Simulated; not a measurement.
# Germanium under biaxial strain, [111] free

How do the gap, the valleys and the masses of Germanium change in a film strained to its substrate, grown along [111]? The cell was relaxed beforehand at this level; its volume lies 0.7 % over that of the starting entry.

Calculated with an electronic-structure code; DFT r2SCAN, spin-orbit coupling, plane waves, PAW; PAW set soft_1.

Most raw output is cut from this account.

## Step 1: The starting structure

It takes space group Fd-3m (No. 227, cubic). Conventional cell: a = 5.671 Å, b = 5.671 Å, c = 5.671 Å, α = 90.00°, β = 90.00°, γ = 90.00°. Ge has 4 Ge at 2.46 Å nearest.

## Step 2: Tighter thresholds

The runs that follow take small differences, which need a base closer to rest than an ordinary relaxation gives.

input.yaml reads:

```yaml
crystal:
  lattice:
    - [0.0, 2.8356555606, 2.8356555606]
    - [2.8356555606, 0.0, 2.8356555606]
    - [2.8356555606, 2.8356555606, 0.0]
  atoms:
    - { symbol: Ge, position: [0.5, 0.5, 0.5] }
    - { symbol: Ge, position: [0.75, 0.75, 0.75] }
kpoints:
  mp_grid: { grid: [8, 8, 8] }
hamiltonian:
  xc: r2scan
  pseudopotentials: { kind: paw_fr, paw: { folder: soft_1 } }
scf:
  occupations: { method: fixed }
output:
  forces: true
  stress: true
  eigenvalues: true
magnetization:
  noncollinear: true
  spin_orbit: true
relax:
  adjacent_minimum: "off"
  f_tol: 0.001
  max_steps: 60
  cell: { stress_tol: 0.01 }
```

The run is started by

```
dft run input.yaml --threads 4 --pin off --max-ram 9216MiB --backend cpu --events-out ev --progress --plain --runs-dir out
```

Elapsed: 12 s, on 4 threads of Intel Xeon at 2.70GHz, shared host; peak memory 0.69 GiB.

Little changed from the start: no atom moved by 0.005 Å and no cell edge by 0.1 %.

This step gave:

```
free energy                         : -8600.3568 eV
pressure                            : 0.001873 GPa
energy per atom                     : -4300.1784 eV
volume per atom                     : 22.80 Å³/atom
VBM k                               : 0, 0, 0
CBM k                               : 0, 0, 0
gap on the ground-state mesh        : 0.2814 eV
direct gap on the ground-state mesh : 0.2814 eV
```

## Step 3: Cell, strain +0 %

A self-consistent run at this geometry gives its density, potential and energy.

The unstrained member of the series.

Changes to input.yaml since step 2:

```diff
@@ -14,3 +14,3 @@
 scf:
-  occupations: { method: fixed }
+  occupations: { method: gaussian, width: 0.02 }
 output:
@@ -22,6 +22 @@
   spin_orbit: true
-relax:
-  adjacent_minimum: "off"
-  f_tol: 0.001
-  max_steps: 60
-  cell: { stress_tol: 0.01 }
```

Run time: 4.3 s. Hardware: 4 threads; peak memory 0.65 GiB; 14 s of CPU time.

The pressure is 0.00 GPa.

The run ends at a pressure of 0.00 GPa.

## Step 4: Band edges, strain +0 %

Central differences along 13 directions give the curvature at each extremum. Two step lengths are used, which the caption names.

input.yaml, the sections that differ from step 3:

```yaml
scf:
  occupations: { method: gaussian, width: 0.01 }
  n_extra_bands: 16
output:
  eigenvalues: true
  eigenstates:
    kpoints:
      - [0.0, 0.0, 0.0]
      - [0.0, 0.003610469, 0.003610469]
      - [0.003610469, 0.0, 0.003610469]
      - [0.003610469, 0.003610469, 0.0]
      - [0.002552987, 0.002552987, 0.005105974]
      - [-0.002552987, 0.002552987, 0.0]
      - [0.002552987, 0.005105974, 0.002552987]
      - [-0.002552987, 0.0, 0.002552987]
      [... 204 more points cut here ...]
checkpoint:
  read: start.run
  write: ck
  compress: false
  write_wavefunctions: false
  write_every: 100000
# crystal, kpoints, hamiltonian, magnetization: as in step 3
```

Wall time 25 s (4 threads); peak memory 0.88 GiB; 96 s of CPU time.

Principal masses from central differences at 0.008 and 0.03 1/Å; none where several bands meet, where no mass tensor could be fitted or where the gap at the point is too small for a parabola. Band extrema:

| band | point | k1 | k2 | k3 | valleys in the zone | degeneracy | E - E_VBM (eV) | direct gap there (eV) | m1 (m_e) | m2 (m_e) | m3 (m_e) | DOS mass of one valley (m_e) | conductivity mass (m_e) | non-parabolicity (1/eV) |
| --- | --- | --- | --- | --- | --- | --- | --- | --- | --- | --- | --- | --- | --- | --- |
| conduction | Γ | 0 | 0 | 0 | 1 | 2 | 0.2814 | 0.2814 | 0.0162 | 0.0162 | 0.0162 | 0.0162 | 0.0162 | 3 |
| conduction | L | 0 | 0 | -0.5 | 4 | 2 | 0.3479 | 1.824 | 0.0793 | 0.0793 | 1.66 | 0.218 | 0.116 | 0.5 |
| conduction | Γ-X | 0 | 0.4017 | 0.4017 | 6 | 2 | 0.6955 | 3.809 | 0.185 | 0.185 | 0.907 | 0.315 | 0.252 | - |
| valence | Γ | 0 | 0 | 0 | 1 | 4 | 0 | 0.2814 | - | - | - | - | - | - |

The gap is 0.281 eV.

## Step 5: Cell, strain -0.5 %

The strain in the plane is imposed. The free axis is adjusted in a few runs until its stress vanishes, with the ions relaxed where symmetry leaves them free; the last run is shown.

The cell differs from the one that the last finished run ended in (α 60.0 → 59.7°, β 60.0 → 59.7°, γ 60.0 → 59.7°; other edges change by under 0.2 %).

input.yaml, the sections that differ from step 4:

```yaml
crystal:
  lattice:
    - [0.0126956037, 2.8341728865, 2.8341728865]
    - [2.8341728865, 0.0126956037, 2.8341728865]
    - [2.8341728865, 2.8341728865, 0.0126956037]
  atoms:
    - { symbol: Ge, position: [0.5, 0.5, 0.5] }
    - { symbol: Ge, position: [0.75, 0.75, 0.75] }
scf:
  occupations: { method: gaussian, width: 0.02 }
output:
  forces: true
  stress: true
  eigenvalues: true
relax:
  adjacent_minimum: "off"
  f_tol: 0.001
  max_steps: 60
# kpoints, hamiltonian, magnetization: as in step 4
# checkpoint: removed
```

Wall time 31 s (4 threads); peak memory 0.76 GiB.

Hardly anything moved in the relaxation; the energy changed by under 0.2 meV an atom.

With a free strain of +0.17 %, built into this cell, the stress on the free axis is gone.

## Step 6: Band edges, strain -0.5 %

input.yaml reads:

```yaml
crystal:
  lattice:
    - [0.0126956037, 2.8341728865, 2.8341728865]
    - [2.8341728865, 0.0126956037, 2.8341728865]
    - [2.8341728865, 2.8341728865, 0.0126956037]
  atoms:
    - { symbol: Ge, position: [0.5002781976, 0.5002781976, 0.5002781976] }
    - { symbol: Ge, position: [0.7497218024, 0.7497218024, 0.7497218024] }
kpoints:
  mp_grid: { grid: [8, 8, 8] }
hamiltonian:
  xc: r2scan
  pseudopotentials: { kind: paw_fr, paw: { folder: soft_1 } }
scf:
  occupations: { method: gaussian, width: 0.01 }
  n_extra_bands: 16
output:
  eigenvalues: true
  eigenstates:
    kpoints:
      - [0.0, 0.0, 0.0]
      - [1.6165e-05, 0.003608581, 0.003608581]
      - [0.003608581, 1.6165e-05, 0.003608581]
      - [0.003608581, 0.003608581, 1.6165e-05]
      - [0.002563082, 0.002563082, 0.005103304]
      - [-0.002540222, 0.002540222, 0.0]
      - [0.002563082, 0.005103304, 0.002563082]
      - [-0.002540222, 0.0, 0.002540222]
      [... 257 more points cut here ...]
magnetization:
  noncollinear: true
  spin_orbit: true
checkpoint:
  read: start.run
  write: ck
  compress: false
  write_wavefunctions: false
  write_every: 100000
```

Run time: 34 s. Hardware: 4 threads; peak memory 0.97 GiB.

Principal masses from central differences at 0.008 and 0.03 1/Å; none where several bands meet, where no mass tensor could be fitted or where the gap at the point is too small for a parabola; none for the valence maximum, since another band lies close below it and the curvature changes within a few kT or between the two step lengths. Band extrema:

| band | point | k1 | k2 | k3 | valleys in the zone | degeneracy | E - E_VBM (eV) | direct gap there (eV) | m1 (m_e) | m2 (m_e) | m3 (m_e) | DOS mass of one valley (m_e) | conductivity mass (m_e) | non-parabolicity (1/eV) |
| --- | --- | --- | --- | --- | --- | --- | --- | --- | --- | --- | --- | --- | --- | --- |
| conduction | Γ | 0 | 0 | 0 | 1 | 2 | 0.3389 | 0.3389 | 0.0196 | 0.0196 | 0.0201 | 0.0197 | 0.0197 | 2.5 |
| conduction | L | 0 | 0.5 | 0 | 3 | 2 | 0.3304 | 1.851 | 0.0793 | 0.0804 | 1.66 | 0.219 | 0.117 | 0.5 |
| conduction | L | 0.5 | 0.5 | 0.5 | 1 | 2 | 0.4304 | 1.902 | 0.0809 | 0.0809 | 1.68 | 0.222 | 0.119 | 0.49 |
| conduction | Γ-X | -1.00e-4 | 0.403 | 0.403 | 6 | 2 | 0.6631 | 3.81 | 0.175 | 0.197 | 0.914 | 0.316 | 0.252 | - |
| valence | Γ | 0 | 0 | 0 | 1 | 2 | 0 | 0.3389 | - | - | - | - | - | - |

The gap is 0.330 eV, +49 meV against the first member of the series.

## Step 7: Cell, strain +0.5 %

The cell differs from the one that the last finished run ended in (α 59.7 → 60.3°, β 59.7 → 60.3°, γ 59.7 → 60.3°; other edges change by under 0.2 %).

input.yaml, the sections that differ from step 6:

```yaml
crystal:
  lattice:
    - [-0.0126956037, 2.8371382347, 2.8371382347]
    - [2.8371382347, -0.0126956037, 2.8371382347]
    - [2.8371382347, 2.8371382347, -0.0126956037]
  atoms:
    - { symbol: Ge, position: [0.5, 0.5, 0.5] }
    - { symbol: Ge, position: [0.75, 0.75, 0.75] }
scf:
  occupations: { method: gaussian, width: 0.02 }
output:
  forces: true
  stress: true
  eigenvalues: true
relax:
  adjacent_minimum: "off"
  f_tol: 0.001
  max_steps: 60
# kpoints, hamiltonian, magnetization: as in step 6
# checkpoint: removed
```

Wall time 45 s (4 threads); peak memory 0.77 GiB.

Hardly anything moved in the relaxation; the energy changed by under 0.2 meV an atom.

With a free strain of -0.17 %, built into this cell, the stress on the free axis is gone.

## Step 8: Band edges, strain +0.5 %

input.yaml reads:

```yaml
crystal:
  lattice:
    - [-0.0126956037, 2.8371382347, 2.8371382347]
    - [2.8371382347, -0.0126956037, 2.8371382347]
    - [2.8371382347, 2.8371382347, -0.0126956037]
  atoms:
    - { symbol: Ge, position: [0.4997347291, 0.4997347291, 0.4997347291] }
    - { symbol: Ge, position: [0.7502652709, 0.7502652709, 0.7502652709] }
kpoints:
  mp_grid: { grid: [8, 8, 8] }
hamiltonian:
  xc: r2scan
  pseudopotentials: { kind: paw_fr, paw: { folder: soft_1 } }
scf:
  occupations: { method: gaussian, width: 0.01 }
  n_extra_bands: 16
output:
  eigenvalues: true
  eigenstates:
    kpoints:
      - [0.0, 0.0, 0.0]
      - [-1.6165e-05, 0.003612357, 0.003612357]
      - [0.003612357, -1.6165e-05, 0.003612357]
      - [0.003612357, 0.003612357, -1.6165e-05]
      - [0.002542892, 0.002542892, 0.005108644]
      - [-0.002565752, 0.002565752, 0.0]
      - [0.002542892, 0.005108644, 0.002542892]
      - [-0.002565752, 0.0, 0.002565752]
      [... 257 more points cut here ...]
magnetization:
  noncollinear: true
  spin_orbit: true
checkpoint:
  read: start.run
  write: ck
  compress: false
  write_wavefunctions: false
  write_every: 100000
```

Run time: 37 s. Hardware: 4 threads; peak memory 0.99 GiB; 2.4 min of CPU time.

Principal masses from central differences at 0.008 and 0.03 1/Å; none where several bands meet, where no mass tensor could be fitted or where the gap at the point is too small for a parabola; none for the valence maximum, since another band lies close below it and the curvature changes within a few kT or between the two step lengths. Band extrema:

| band | point | k1 | k2 | k3 | valleys in the zone | degeneracy | E - E_VBM (eV) | direct gap there (eV) | m1 (m_e) | m2 (m_e) | m3 (m_e) | DOS mass of one valley (m_e) | conductivity mass (m_e) | non-parabolicity (1/eV) |
| --- | --- | --- | --- | --- | --- | --- | --- | --- | --- | --- | --- | --- | --- | --- |
| conduction | Γ | 0 | 0 | 0 | 1 | 2 | 0.1792 | 0.1792 | 0.0117 | 0.0128 | 0.0128 | 0.0124 | 0.0124 | 3.9 |
| conduction | L | 0 | 0.5 | 0 | 3 | 2 | 0.3246 | 1.794 | 0.0782 | 0.0792 | 1.66 | 0.217 | 0.115 | 0.51 |
| conduction | L | 0.5 | 0.5 | 0.5 | 1 | 2 | 0.2285 | 1.747 | 0.0776 | 0.0776 | 1.64 | 0.215 | 0.114 | 0.52 |
| conduction | Γ-X | 0 | 0.4027 | 0.4027 | 6 | 2 | 0.6847 | 3.773 | 0.176 | 0.198 | 0.915 | 0.317 | 0.254 | - |
| valence | Γ | 0 | 0 | 0 | 1 | 2 | 0 | 0.1792 | - | - | - | - | - | - |

The gap is 0.179 eV, -102 meV against the first member of the series.

## Step 9: Cell, strain -1 %

The cell differs from the one that the last finished run ended in (α 60.3 → 59.4°, β 60.3 → 59.4°, γ 60.3 → 59.4°; other edges change by under 0.2 %).

input.yaml, the sections that differ from step 8:

```yaml
crystal:
  lattice:
    - [0.0253912074, 2.8326902124, 2.8326902124]
    - [2.8326902124, 0.0253912074, 2.8326902124]
    - [2.8326902124, 2.8326902124, 0.0253912074]
  atoms:
    - { symbol: Ge, position: [0.5, 0.5, 0.5] }
    - { symbol: Ge, position: [0.75, 0.75, 0.75] }
scf:
  occupations: { method: gaussian, width: 0.02 }
output:
  forces: true
  stress: true
  eigenvalues: true
relax:
  adjacent_minimum: "off"
  f_tol: 0.001
  max_steps: 60
# kpoints, hamiltonian, magnetization: as in step 8
# checkpoint: removed
```

The job ended after 39 s (4 threads; peak memory 0.77 GiB).

Relaxation path:

| step | energy less that of the first step (eV) | largest force component (eV/Å) |
| --- | --- | --- |
| 1 | 0.0000 | 0.0741 |
| 2 | -0.0007 | 0.0012 |
| 3 | -0.0007 | 0.0012 |
| 4 | -0.0007 | 0.0000 |

The run keeps the 12 symmetry operations that it works with, so distortions that break them were not tested.

The relaxed structure:

```
Ge
1.0
     0.02539    2.83269    2.83269
     2.83269    0.02539    2.83269
     2.83269    2.83269    0.02539
Ge
2
Direct
  0.50055 0.50055 0.50055
  0.74945 0.74945 0.74945
```

With a free strain of +0.34 %, built into this cell, the stress on the free axis is gone.

## Step 10: Band edges, strain -1 %

input.yaml reads:

```yaml
crystal:
  lattice:
    - [0.0253912074, 2.8326902124, 2.8326902124]
    - [2.8326902124, 0.0253912074, 2.8326902124]
    - [2.8326902124, 2.8326902124, 0.0253912074]
  atoms:
    - { symbol: Ge, position: [0.5005501261, 0.5005501261, 0.5005501261] }
    - { symbol: Ge, position: [0.7494498739, 0.7494498739, 0.7494498739] }
kpoints:
  mp_grid: { grid: [8, 8, 8] }
hamiltonian:
  xc: r2scan
  pseudopotentials: { kind: paw_fr, paw: { folder: soft_1 } }
scf:
  occupations: { method: gaussian, width: 0.01 }
  n_extra_bands: 16
output:
  eigenvalues: true
  eigenstates:
    kpoints:
      - [0.0, 0.0, 0.0]
      - [3.2329e-05, 0.003606693, 0.003606693]
      - [0.003606693, 3.2329e-05, 0.003606693]
      - [0.003606693, 0.003606693, 3.2329e-05]
      - [0.002573177, 0.002573177, 0.005100634]
      - [-0.002527457, 0.002527457, 0.0]
      - [0.002573177, 0.005100634, 0.002573177]
      - [-0.002527457, 0.0, 0.002527457]
      [... 257 more points cut here ...]
magnetization:
  noncollinear: true
  spin_orbit: true
checkpoint:
  read: start.run
  write: ck
  compress: false
  write_wavefunctions: false
  write_every: 100000
```

The job ended after 34 s (4 threads; peak memory 0.98 GiB; 2.2 min of CPU time).

Principal masses from central differences at 0.008 and 0.03 1/Å; none where several bands meet, where no mass tensor could be fitted or where the gap at the point is too small for a parabola; none for the valence maximum, since another band lies close below it and the curvature changes within a few kT or between the two step lengths. Band extrema:

| band | point | k1 | k2 | k3 | valleys in the zone | degeneracy | E - E_VBM (eV) | direct gap there (eV) | m1 (m_e) | m2 (m_e) | m3 (m_e) | DOS mass of one valley (m_e) | conductivity mass (m_e) | non-parabolicity (1/eV) |
| --- | --- | --- | --- | --- | --- | --- | --- | --- | --- | --- | --- | --- | --- | --- |
| conduction | Γ | 0 | 0 | 0 | 1 | 2 | 0.3895 | 0.3895 | 0.0229 | 0.0229 | 0.023 | 0.023 | 0.023 | 2.2 |
| conduction | L | 0 | 0.5 | 0 | 3 | 2 | 0.3113 | 1.875 | 0.0793 | 0.0815 | 1.66 | 0.22 | 0.118 | 0.49 |
| conduction | L | 0.5 | 0.5 | 0.5 | 1 | 2 | 0.514 | 1.982 | 0.0825 | 0.0825 | 1.69 | 0.226 | 0.121 | 0.49 |
| conduction | Γ-X | -3.00e-4 | 0.4045 | 0.4045 | 6 | 2 | 0.6264 | 3.802 | 0.165 | 0.21 | 0.938 | 0.32 | 0.253 | - |
| valence | Γ | 0 | 0 | 0 | 1 | 2 | 0 | 0.3895 | - | - | - | - | - | - |

The gap is 0.311 eV, +30 meV against the first member of the series.

## Step 11: Cell, strain +1 %

The cell differs from the one that the last finished run ended in (a 4.006 → 4.015 Å, b 4.006 → 4.015 Å, c 4.006 → 4.015 Å, α 59.4 → 60.6°, β 59.4 → 60.6°, γ 59.4 → 60.6°).

input.yaml, the sections that differ from step 10:

```yaml
crystal:
  lattice:
    - [-0.0250317832, 2.838980333, 2.838980333]
    - [2.838980333, -0.0250317832, 2.838980333]
    - [2.838980333, 2.838980333, -0.0250317832]
  atoms:
    - { symbol: Ge, position: [0.5, 0.5, 0.5] }
    - { symbol: Ge, position: [0.75, 0.75, 0.75] }
scf:
  occupations: { method: gaussian, width: 0.02 }
output:
  forces: true
  stress: true
  eigenvalues: true
relax:
  adjacent_minimum: "off"
  f_tol: 0.001
  max_steps: 60
# kpoints, hamiltonian, magnetization: as in step 10
# checkpoint: removed
```

It took 43 s on 4 threads; peak memory 0.76 GiB.

With a free strain of -0.32 %, built into this cell, the stress on the free axis is gone.

## Step 12: Band edges, strain +1 %

input.yaml reads:

```yaml
crystal:
  lattice:
    - [-0.0250317832, 2.838980333, 2.838980333]
    - [2.838980333, -0.0250317832, 2.838980333]
    - [2.838980333, 2.838980333, -0.0250317832]
  atoms:
    - { symbol: Ge, position: [0.4994830392, 0.4994830392, 0.4994830392] }
    - { symbol: Ge, position: [0.7505169608, 0.7505169608, 0.7505169608] }
kpoints:
  mp_grid: { grid: [8, 8, 8] }
hamiltonian:
  xc: r2scan
  pseudopotentials: { kind: paw_fr, paw: { folder: soft_1 } }
scf:
  occupations: { method: gaussian, width: 0.01 }
  n_extra_bands: 16
output:
  eigenvalues: true
  eigenstates:
    kpoints:
      - [0.0, 0.0, 0.0]
      - [-3.1871e-05, 0.003614702, 0.003614702]
      - [0.003614702, -3.1871e-05, 0.003614702]
      - [0.003614702, 0.003614702, -3.1871e-05]
      - [0.002533444, 0.002533444, 0.005111961]
      - [-0.002578517, 0.002578517, 0.0]
      - [0.002533444, 0.005111961, 0.002533444]
      - [-0.002578517, 0.0, 0.002578517]
      [... 257 more points cut here ...]
magnetization:
  noncollinear: true
  spin_orbit: true
checkpoint:
  read: start.run
  write: ck
  compress: false
  write_wavefunctions: false
  write_every: 100000
```

Elapsed: 39 s, on 4 threads; peak memory 1 GiB; 2.5 min of CPU time.

Principal masses from central differences at 0.008 and 0.03 1/Å; none where several bands meet, where no mass tensor could be fitted or where the gap at the point is too small for a parabola; none for the valence maximum, since another band lies close below it and the curvature changes within a few kT or between the two step lengths. Band extrema:

| band | point | k1 | k2 | k3 | valleys in the zone | degeneracy | E - E_VBM (eV) | direct gap there (eV) | m1 (m_e) | m2 (m_e) | m3 (m_e) | DOS mass of one valley (m_e) | conductivity mass (m_e) | non-parabolicity (1/eV) |
| --- | --- | --- | --- | --- | --- | --- | --- | --- | --- | --- | --- | --- | --- | --- |
| conduction | Γ | 0 | 0 | 0 | 1 | 2 | 0.0712 | 0.0712 | - | - | - | - | - | - |
| conduction | L | 0 | 0.5 | 0 | 3 | 2 | 0.2984 | 1.762 | 0.0771 | 0.0791 | 1.66 | 0.217 | 0.114 | 0.52 |
| conduction | L | 0.5 | 0.5 | 0.5 | 1 | 2 | 0.1123 | 1.672 | 0.076 | 0.076 | 1.62 | 0.211 | 0.111 | 0.54 |
| conduction | Γ-X | -1.00e-4 | 0.4038 | 0.4038 | 6 | 2 | 0.6704 | 3.729 | 0.168 | 0.212 | 0.938 | 0.322 | 0.256 | - |
| valence | Γ | 0 | 0 | 0 | 1 | 2 | 0 | 0.0712 | - | - | - | - | - | - |

The gap is 0.071 eV, -210 meV against the first member of the series.

## Step 13: Cell, strain -1.5 %

The cell differs from the one that the last finished run ended in (a 4.015 → 4.004 Å, b 4.015 → 4.004 Å, c 4.015 → 4.004 Å, α 60.6 → 59.1°, β 60.6 → 59.1°, γ 60.6 → 59.1°).

input.yaml, the sections that differ from step 12:

```yaml
crystal:
  lattice:
    - [0.038211077, 2.8313318042, 2.8313318042]
    - [2.8313318042, 0.038211077, 2.8313318042]
    - [2.8313318042, 2.8313318042, 0.038211077]
  atoms:
    - { symbol: Ge, position: [0.5, 0.5, 0.5] }
    - { symbol: Ge, position: [0.75, 0.75, 0.75] }
scf:
  occupations: { method: gaussian, width: 0.02 }
output:
  forces: true
  stress: true
  eigenvalues: true
relax:
  adjacent_minimum: "off"
  f_tol: 0.001
  max_steps: 60
# kpoints, hamiltonian, magnetization: as in step 12
# checkpoint: removed
```

It took 37 s on 4 threads; peak memory 0.75 GiB.

With a free strain of +0.52 %, built into this cell, the stress on the free axis is gone.

(Continued in part 2 of 2.)

[Launcher and loader lines and one remark on files are left out of these logs.]

[Logs are printed without paths, hosts, clocks, repeated set-up lines and the standing remarks that a program may print on its own settings, such as how far it seeks lower states.]

[Hosts, paths, dates, database ids (printed as entryN), source tags and the programs' standing remarks are cut or masked in the printed files.]
